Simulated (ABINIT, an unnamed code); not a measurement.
## SiO2 (Quartz): one start, several treatments of the self-energy

Wanted: the gap of SiO2 (Quartz) under several approximations, with cost.

Program: ABINIT 10.8.3. Level of theory: LDA and many-body steps on it, plane waves. Results are calculated unless marked as measured.

### Step 1. Starting point

It takes space group P3_121 (No. 152, trigonal). Conventional cell: a = 4.916 Å, b = 4.916 Å, c = 5.409 Å, α = 90.00°, β = 90.00°, γ = 120.00°. Nearest to Si lie 4 O at 1.61 Å. O has 2 Si at 1.61 Å nearest. Farther neighbours and most contacts between anions are not listed.

The cell and positions come from the Crystallography Open Database and are kept as given unless a step says otherwise.

### Step 2. Empty states on the mesh, 3×3×4 mesh, 731 bands

This step: ABINIT 10.8.3; DFT, LDA, plane waves, norm-conserving pseudopotentials.

The sums over transitions need many empty states on a uniform mesh; this step solves for them.

File run.abi:

```
acell 3*1.0 Angstrom
rprim 
  4.915799999986 0.000000000003 0.000000000000
  -2.457899999996 4.257207679910 0.000000000000
  0.000000000000 0.000000000000 5.409100000000
ntypat 2
znucl 14 8
natom 9
typat 1 1 1 2 2 2 2 2 2
xred 
  0.530300000000 0.000000000000 0.333333333333
  0.000000000000 0.530300000000 0.666666666667
  0.469700000000 0.469700000000 -0.000000000000
  0.146200000000 0.414200000000 0.881000000000
  0.585800000000 0.732000000000 0.214333333333
  0.268000000000 0.853800000000 0.547666666667
  0.414200000000 0.146200000000 0.119000000000
  0.732000000000 0.585800000000 0.785666666667
  0.853800000000 0.268000000000 0.452333333333
pp_dirpath "pseudos"
pseudos "Si.upf, O.upf"
ecut 36
ngkpt 3 3 4
nshiftk 1
shiftk 0 0 0
kptopt 1
chksymbreak 0
iscf -2
irdden 1
istwfk *1
nband 731
nbdbuf 66
tolwfr 1e-09
nstep 60
prtvol 0
indata_prefix "in"
outdata_prefix "out"
tmpdata_prefix "tmp"
```

Started as:

```console
$ OMP_NUM_THREADS=1 mpirun -n 10 abinit run.abi > log
```

Numbers of over 12 decimals in the logs are rounded to 6 here.

Log:

```text
.Version 10.8.3 of ABINIT. v10.8.2 released Aug 2026.

 Symmetries : space group P3_1 2 1 (#152); Bravais hP (primitive hexag.)
[... echo of the input left out ...]
== DATASET  1 ==================================================================
-   mpi_nproc: 10, omp_nthreads: 1 (-1 if OMP is not activated)

--- !DatasetInfo
iteration_state: {dtset: 1, }
dimensions: {natom: 9, nkpt: 10, mband: 731, nsppol: 1, nspinor: 1, nspden: 1, mpw: 7935, }
cutoff_energies: {ecut:  36.0, pawecutdg:  -1.0, }
[...]
6.76624    6.77715    6.77723    6.78219    6.78861    6.78867    6.79570    6.79573
   6.79665    6.80321    6.80346    6.81048    6.81388    6.83363    6.83558    6.83846
   6.83957    6.87054    6.88453
 prteigrs : prtvol=0 or 1, do not print more k-points.

== END DATASET(S) ==============================================================
================================================================================

 -outvars: echo values of variables after computation  --------
            nband         731
             nkpt          10
          spgroup         152
 [... the other variables as echoed above ...]

 Calculation completed.
```

It took 12 min on 10 MPI ranks of Arm Neoverse V1, shared host; peak memory 2.1 GiB; 1.9 h of CPU time.

This step gave:

```
gap                                                           : 5.801 eV
k of the valence top                                          : 0.3333, 0.3333, 0
k of the conduction bottom                                    : 0, 0, 0
least direct gap                                              : 6.126 eV
k points computed                                             : 10
lowest point of the top converged band, above the valence top : 174.4625 eV
```

On this mesh the gap is 5.801 eV.

The density comes from a self-consistent run that is not shown.

### Step 3. Screening, 3×3×4 mesh, 285 bands, screening to 176.9 eV

The RPA dielectric matrix is built and inverted for each q.

This step: RPA screening on LDA, plane waves, norm-conserving pseudopotentials.

Changes to run.abi since step 2:

```diff
@@ -27,10 +27,11 @@
 chksymbreak 0
-iscf -2
-irdden 1
 istwfk *1
-nband 731
-nbdbuf 66
-tolwfr 1e-09
-nstep 60
-prtvol 0
+occopt 1
+irdwfk 1
+optdriver 3
+nband 285
+ecuteps 6.5
+inclvkb 2
+awtr 1
+symchi 1
 indata_prefix "in"
```

Started as:

```console
$ OMP_NUM_THREADS=1 mpirun -n 16 abinit run.abi > log
```

Log:

```text
.Version 10.8.3 of ABINIT. v10.8.2 released Aug 2026.

 Symmetries : space group P3_1 2 1 (#152); Bravais hP (primitive hexag.)
[... echo of the input left out ...]
== DATASET  1 ==================================================================
-   mpi_nproc: 16, omp_nthreads: 1 (-1 if OMP is not activated)

--- !DatasetInfo
iteration_state: {dtset: 1, }
dimensions: {natom: 9, nkpt: 10, mband: 285, nsppol: 1, nspinor: 1, nspden: 1, mpw: 7935, }
cutoff_energies: {ecut:  36.0, pawecutdg:  -1.0, }
electrons: {nelect:   4.80000000E+01, charge:   0.00000000E+00, occopt:   1.00000000E+00, tsmear:   1.00000000E-02, }

 SCREENING: Calculation of the susceptibility and dielectric matrices

 Based on a program developped by R.W. Godby, V. Olevano, G. Onida, and L. Reining.
 Incorporated in ABINIT by V. Olevano, G.-M. Rignanese, and M. Torrent.
.Using double precision arithmetic ; gwpc =  8

[... cell and pseudopotentials left out ...]
--------------------------------------------------------------------------------

 ==== K-mesh for the wavefunctions ====
 Number of points in the irreducible wedge :    10
[... list of points left out ...]
 Together with  6 symmetry operations and time-reversal symmetry
 yields    36 points in the full Brillouin Zone.

 ==== Q-mesh for the screening function ====
 Number of points in the irreducible wedge :    10
[... list of points left out ...]
 Together with  6 symmetry operations and time-reversal symmetry
 yields    36 points in the full Brillouin Zone.

 setmesh: FFT mesh size selected  =    36x   36x   45
          total number of points  =        58320

 vcoul_init : cutoff-mode = AUXILIARY_FUNCTION
 q-points for optical limit:   1
     1)      0.000010    0.000020    0.000030

- screening: taking advantage of time-reversal symmetry
- Maximum band index for partially occupied states nbvw = 24
- Remaining bands to be divided among processors   nbcw = 261
- Number of bands treated by each node ~16

 Number of electrons calculated from density =   48.0000; Expected =   48.0000
 average of density, n =  0.062835
 r_s =    1.5604
 omega_plasma =   24.1800 [eV]

 calculating chi0 at frequencies [eV] :
  1    0.000000E+00    0.000000E+00
  2    0.000000E+00    2.417998E+01

--------------------------------------------------------------------------------
  q-point number  1        q = ( 0.000000, 0.000000, 0.000000) [r.l.u.]
--------------------------------------------------------------------------------
[... chi0 elements left out ...]
 For q-point:  0.000010 0.000020 0.000030
  dielectric constant =   2.3830
  dielectric constant without local fields =   2.6028

  Average fulfillment of the sum rule on Im[epsilon] for q-point    1 :     75.43  [%]
[... wings left out ...]
  q-point number  2        q = ( 0.333333, 0.000000, 0.000000) [r.l.u.]
--------------------------------------------------------------------------------
[... chi0 elements left out ...]
  Average fulfillment of the sum rule on Im[epsilon] for q-point    2 :     79.83  [%]

 [... 8 further q-points ...]
```

The job ended after 4.2 min (16 MPI ranks; peak memory 9.1 GiB; 67 min of CPU time).

Numbers from this step:

| Quantity | Value |
| --- | --- |
| ε∞ with local fields, on this mesh, along the program's q direction | 2.383 |
| the same without local fields | 2.603 |
| plasma frequency | 24.18 eV |
| plane waves in the screening matrix | 575 |

Local fields lower ε∞ by 8 %. On a Γ-centred mesh this coarse the value itself is usually too large, while a short band sum pulls it down.

### Step 4. G0W0, Godby-Needs plasmon pole

The self-energy is evaluated for the states that the input lists, and the levels follow from it, in one-shot runs by the linearised quasiparticle equation.

This step: G0W0 on LDA, plane waves, norm-conserving pseudopotentials.

Changes to run.abi since step 3:

```diff
@@ -30,8 +30,17 @@
 irdwfk 1
-optdriver 3
+optdriver 4
 nband 285
+gwcalctyp 0
+ecutsigx 36
+symsigma 1
+nkptgw 2
+kptgw 
+  0.3333333333 0.3333333333 0.0000000000
+  0.0000000000 0.0000000000 0.0000000000
+bdgw 
+  22 26
+  23 27
 ecuteps 6.5
-inclvkb 2
-awtr 1
-symchi 1
+irdscr 1
+ppmodel 1
 indata_prefix "in"
```

Log:

```text
.Version 10.8.3 of ABINIT. v10.8.2 released Aug 2026.

 Symmetries : space group P3_1 2 1 (#152); Bravais hP (primitive hexag.)
[... echo of the input left out ...]
== DATASET  1 ==================================================================
-   mpi_nproc: 16, omp_nthreads: 1 (-1 if OMP is not activated)

--- !DatasetInfo
iteration_state: {dtset: 1, }
dimensions: {natom: 9, nkpt: 10, mband: 285, nsppol: 1, nspinor: 1, nspden: 1, mpw: 7935, }
cutoff_energies: {ecut:  36.0, pawecutdg:  -1.0, }
electrons: {nelect:   4.80000000E+01, charge:   0.00000000E+00, occopt:   1.00000000E+00, tsmear:   1.00000000E-02, }

 SIGMA: Calculation of the GW corrections

 Based on a program developped by R.W. Godby, V. Olevano, G. Onida, and L. Reining.
 Incorporated in ABINIT by V. Olevano, G.-M. Rignanese, and M. Torrent.
.Using double precision arithmetic ; gwpc =  8

[... cell and pseudopotentials left out ...]
--------------------------------------------------------------------------------

 ==== K-mesh for the wavefunctions ====
 Number of points in the irreducible wedge :    10
[... list of points left out ...]
 Together with  6 symmetry operations and time-reversal symmetry
 yields    36 points in the full Brillouin Zone.

 ==== Q-mesh for screening function ====
 Number of points in the irreducible wedge :    10
[... list of points left out ...]
 Together with  6 symmetry operations and time-reversal symmetry
 yields    36 points in the full Brillouin Zone.

 vcoul_init : cutoff-mode = AUXILIARY_FUNCTION
 q-points for optical limit:   1
     1)      0.000010    0.000020    0.000030
 setmesh: FFT mesh size selected  =    45x   45x   60
          total number of points  =       121500

 Number of electrons calculated from density =   48.0000; Expected =   48.0000
 average of density, n =  0.062835
 r_s =    1.5604
 omega_plasma =   24.1800 [eV]

 === KS Band Gaps ===
  >>>> For spin  1
   Minimum direct gap =   6.1255 [eV], located at k-point      :   0.0000  0.0000  0.0000
   Fundamental gap    =   5.8014 [eV], Top of valence bands at :   0.3333  0.3333  0.0000
                                       Bottom of conduction at :   0.0000  0.0000  0.0000
 SIGMA fundamental parameters:
 PLASMON POLE MODEL  1
 number of plane-waves for SigmaX                 7935
 number of plane-waves for SigmaC and W            575
 number of plane-waves for wavefunctions          7935
 number of bands                                   285
 number of independent spin polarizations            1
 number of spinorial components                      1
 number of k-points in IBZ                          10
 number of q-points in IBZ                          10
 number of symmetry operations                       6
 number of k-points in BZ                           36
 number of q-points in BZ                           36
 number of frequencies for dSigma/dE                 9
 frequency step for dSigma/dE [eV]                0.25
 number of omega for Sigma on real axis              0
 max omega for Sigma on real axis  [eV]           0.00
 zcut for avoiding poles [eV]                     0.10

 EPSILON^-1 parameters (SCR file):
 dimension of the eps^-1 matrix on file            575
 dimension of the eps^-1 matrix used               575
 number of plane-waves for wavefunctions          7935
 number of bands                                   285
 number of q-points in IBZ                          10
 number of frequencies                               2
 number of real frequencies                          1
 number of imag frequencies                          1

 matrix elements of self-energy operator (all in [eV])

 Perturbative Calculation

--- !SelfEnergy_ee
iteration_state: {dtset: 1, }
kpoint     : [   0.333,    0.333,    0.000, ]
spin       : 1
KS_gap     :    8.700
QP_gap     :   12.082
Delta_QP_KS:    3.383
data: !SigmaeeData |
     Band     E0 <VxcDFT>   SigX SigC(E0)      Z dSigC/dE  Sig(E)    E-E0       E
       22  -0.320 -19.498 -25.443   3.923   0.812  -0.232 -21.139  -1.641  -1.962
       23  -0.320 -19.498 -25.443   3.923   0.812  -0.232 -21.139  -1.641  -1.962
       24   0.118 -19.840 -25.684   3.895   0.813  -0.231 -21.423  -1.583  -1.465
       25   8.818 -12.569  -7.125  -3.344   0.856  -0.168 -10.770   1.799  10.617
       26   8.818 -12.569  -7.125  -3.344   0.856  -0.168 -10.770   1.799  10.617

--- !SelfEnergy_ee
iteration_state: {dtset: 1, }
kpoint     : [   0.000,    0.000,    0.000, ]
spin       : 1
KS_gap     :    6.125
QP_gap     :    9.219
Delta_QP_KS:    3.094
data: !SigmaeeData |
     Band     E0 <VxcDFT>   SigX SigC(E0)      Z dSigC/dE  Sig(E)    E-E0       E
       23  -0.206 -19.281 -25.136   3.850   0.813  -0.230 -20.912  -1.631  -1.837
       24  -0.206 -19.281 -25.136   3.850   0.813  -0.230 -20.912  -1.631  -1.837
       25   5.920 -11.309  -6.504  -3.118   0.867  -0.153  -9.846   1.463   7.382
       26   9.156 -10.834  -5.317  -3.530   0.863  -0.159  -9.119   1.715  10.871
       27   9.156 -10.834  -5.317  -3.530   0.863  -0.159  -9.119   1.715  10.871

== END DATASET(S) ==============================================================
================================================================================

 -outvars: echo values of variables after computation  --------
           etotal      0.0000000000E+00
            nband         285
             nkpt          10
          spgroup         152
 [... the other variables as echoed above ...]

 Calculation completed.
```

It took 37 s on 16 MPI ranks; peak memory 7.7 GiB.

Numbers from this step:

```yaml
g0w0_gap_on_the_points_computed: 8.847 eV
starting_gap_on_the_mesh: 5.801 eV
k_of_the_valence_top: 0.3333, 0.3333, 0
k_of_the_conduction_bottom: 0, 0, 0
z_at_the_valence_top: 0.813
z_at_the_conduction_bottom: 0.867
least_direct_g0w0_gap_on_the_computed_points: 9.219 eV
```

The gap on the mesh goes from 5.80 eV to 8.85 eV, a correction of +3.05 eV.

### Step 5. G0W0, Engel-Farid plasmon pole

Changes to run.abi since step 4:

```diff
@@ -44,3 +44,3 @@
 irdscr 1
-ppmodel 1
+ppmodel 4
 indata_prefix "in"
```

Log:

```text
.Version 10.8.3 of ABINIT. v10.8.2 released Aug 2026.

 Symmetries : space group P3_1 2 1 (#152); Bravais hP (primitive hexag.)
[... echo of the input left out ...]
== DATASET  1 ==================================================================
-   mpi_nproc: 16, omp_nthreads: 1 (-1 if OMP is not activated)

--- !DatasetInfo
iteration_state: {dtset: 1, }
dimensions: {natom: 9, nkpt: 10, mband: 285, nsppol: 1, nspinor: 1, nspden: 1, mpw: 7935, }
cutoff_energies: {ecut:  36.0, pawecutdg:  -1.0, }
electrons: {nelect:   4.80000000E+01, charge:   0.00000000E+00, occopt:   1.00000000E+00, tsmear:   1.00000000E-02, }

 SIGMA: Calculation of the GW corrections

 Based on a program developped by R.W. Godby, V. Olevano, G. Onida, and L. Reining.
 Incorporated in ABINIT by V. Olevano, G.-M. Rignanese, and M. Torrent.
.Using double precision arithmetic ; gwpc =  8

[... cell and pseudopotentials left out ...]
--------------------------------------------------------------------------------

 ==== K-mesh for the wavefunctions ====
 Number of points in the irreducible wedge :    10
[... list of points left out ...]
 Together with  6 symmetry operations and time-reversal symmetry
 yields    36 points in the full Brillouin Zone.

 ==== Q-mesh for screening function ====
 Number of points in the irreducible wedge :    10
[... list of points left out ...]
 Together with  6 symmetry operations and time-reversal symmetry
 yields    36 points in the full Brillouin Zone.

 vcoul_init : cutoff-mode = AUXILIARY_FUNCTION
 q-points for optical limit:   1
     1)      0.000010    0.000020    0.000030
 setmesh: FFT mesh size selected  =    45x   45x   60
          total number of points  =       121500

 Number of electrons calculated from density =   48.0000; Expected =   48.0000
[...]
number of omega for Sigma on real axis              0
 max omega for Sigma on real axis  [eV]           0.00
 zcut for avoiding poles [eV]                     0.10

 EPSILON^-1 parameters (SCR file):
 dimension of the eps^-1 matrix on file            575
 dimension of the eps^-1 matrix used               575
 number of plane-waves for wavefunctions          7935
 number of bands                                   285
 number of q-points in IBZ                          10
 number of frequencies                               2
 number of real frequencies                          1
 number of imag frequencies                          1

 matrix elements of self-energy operator (all in [eV])

 Perturbative Calculation

--- !SelfEnergy_ee
iteration_state: {dtset: 1, }
kpoint     : [   0.333,    0.333,    0.000, ]
spin       : 1
KS_gap     :    8.700
QP_gap     :   12.219
Delta_QP_KS:    3.519
data: !SigmaeeData |
     Band     E0 <VxcDFT>   SigX SigC(E0)      Z dSigC/dE  Sig(E)    E-E0       E
       22  -0.320 -19.498 -25.443   3.712   0.826  -0.210 -21.343  -1.845  -2.165
       23  -0.320 -19.498 -25.443   3.712   0.826  -0.210 -21.343  -1.845  -2.165
       24   0.118 -19.840 -25.684   3.692   0.827  -0.209 -21.619  -1.779  -1.661
[...]
--- !SelfEnergy_ee
iteration_state: {dtset: 1, }
kpoint     : [   0.000,    0.000,    0.000, ]
spin       : 1
KS_gap     :    6.125
QP_gap     :    9.342
Delta_QP_KS:    3.216
data: !SigmaeeData |
     Band     E0 <VxcDFT>   SigX SigC(E0)      Z dSigC/dE  Sig(E)    E-E0       E
[...]
26   9.156 -10.834  -5.317  -3.645   0.874  -0.145  -9.198   1.636  10.792
       27   9.156 -10.834  -5.317  -3.645   0.874  -0.145  -9.198   1.636  10.792

== END DATASET(S) ==============================================================
================================================================================

 -outvars: echo values of variables after computation  --------
           etotal      0.0000000000E+00
            nband         285
             nkpt          10
          spgroup         152
 [... the other variables as echoed above ...]

 Calculation completed.
```

Wall time 31 s (16 MPI ranks); peak memory 6.1 GiB; 8.1 min of CPU time.

Numbers from this step:

```yaml
g0w0_gap_on_the_points_computed: 8.966 eV
starting_gap_on_the_mesh: 5.801 eV
k_of_the_valence_top: 0.3333, 0.3333, 0
k_of_the_conduction_bottom: 0, 0, 0
z_at_the_valence_top: 0.827
z_at_the_conduction_bottom: 0.879
least_direct_g0w0_gap_on_the_computed_points: 9.341 eV
```

Against G0W0 in ABINIT (3×3×4 mesh, 285 bands, screening to 176.9 eV, Godby-Needs plasmon pole), the gap moves by +0.119 eV.

### Step 6. G0W0, von der Linden-Horsch plasmon pole

Changes to run.abi since step 5:

```diff
@@ -44,3 +44,3 @@
 irdscr 1
-ppmodel 4
+ppmodel 3
 indata_prefix "in"
```

Log:

```text
.Version 10.8.3 of ABINIT. v10.8.2 released Aug 2026.

 Symmetries : space group P3_1 2 1 (#152); Bravais hP (primitive hexag.)
[... echo of the input left out ...]
== DATASET  1 ==================================================================
-   mpi_nproc: 16, omp_nthreads: 1 (-1 if OMP is not activated)

--- !DatasetInfo
iteration_state: {dtset: 1, }
dimensions: {natom: 9, nkpt: 10, mband: 285, nsppol: 1, nspinor: 1, nspden: 1, mpw: 7935, }
cutoff_energies: {ecut:  36.0, pawecutdg:  -1.0, }
[...]
Band     E0 <VxcDFT>   SigX SigC(E0)      Z dSigC/dE  Sig(E)    E-E0       E
[...]
26   9.156 -10.834  -5.317  -3.833   0.916  -0.092  -9.291   1.543  10.699
       27   9.156 -10.834  -5.317  -3.833   0.916  -0.092  -9.291   1.543  10.699

== END DATASET(S) ==============================================================
================================================================================

 -outvars: echo values of variables after computation  --------
           etotal      0.0000000000E+00
            nband         285
             nkpt          10
          spgroup         152
 [... the other variables as echoed above ...]

 Calculation completed.
```

Elapsed: 29 s, on 16 MPI ranks; peak memory 6.1 GiB.

Numbers from this step:

```
G0W0 gap on the points computed              : 9.072 eV
starting gap on the mesh                     : 5.801 eV
k of the valence top                         : 0.3333, 0.3333, 0
k of the conduction bottom                   : 0, 0, 0
least direct G0W0 gap on the computed points : 9.471 eV
```

Against G0W0 in ABINIT (3×3×4 mesh, 285 bands, screening to 176.9 eV, Godby-Needs plasmon pole), the gap moves by +0.225 eV.

[end of part 1 of 2]

[Paths, hosts, dates, memory and timing lines, banners, echoed tables and standing remarks are left out of the program output.]

[Logs are printed without paths, hosts, clocks, repeated set-up lines and the standing remarks that a program may print on its own settings, such as how far it seeks lower states.]

[Runs of the session that timed out or met a known fault of the program may be left out.]

[Hosts, paths, dates, database ids (printed as entryN), source tags and the programs' standing remarks are cut or masked in the printed files.]

[G0W0 gaps are taken among the corrected bands and points alone; a level outside them can change the order at an edge.]

[Where the unnamed code stands beside ABINIT at settings called matched, ABINIT's density can come from a denser mesh and the files from another edition; pairs whose starting gaps differed by over 0.03 eV were left out, so agreement reads better than it is.]
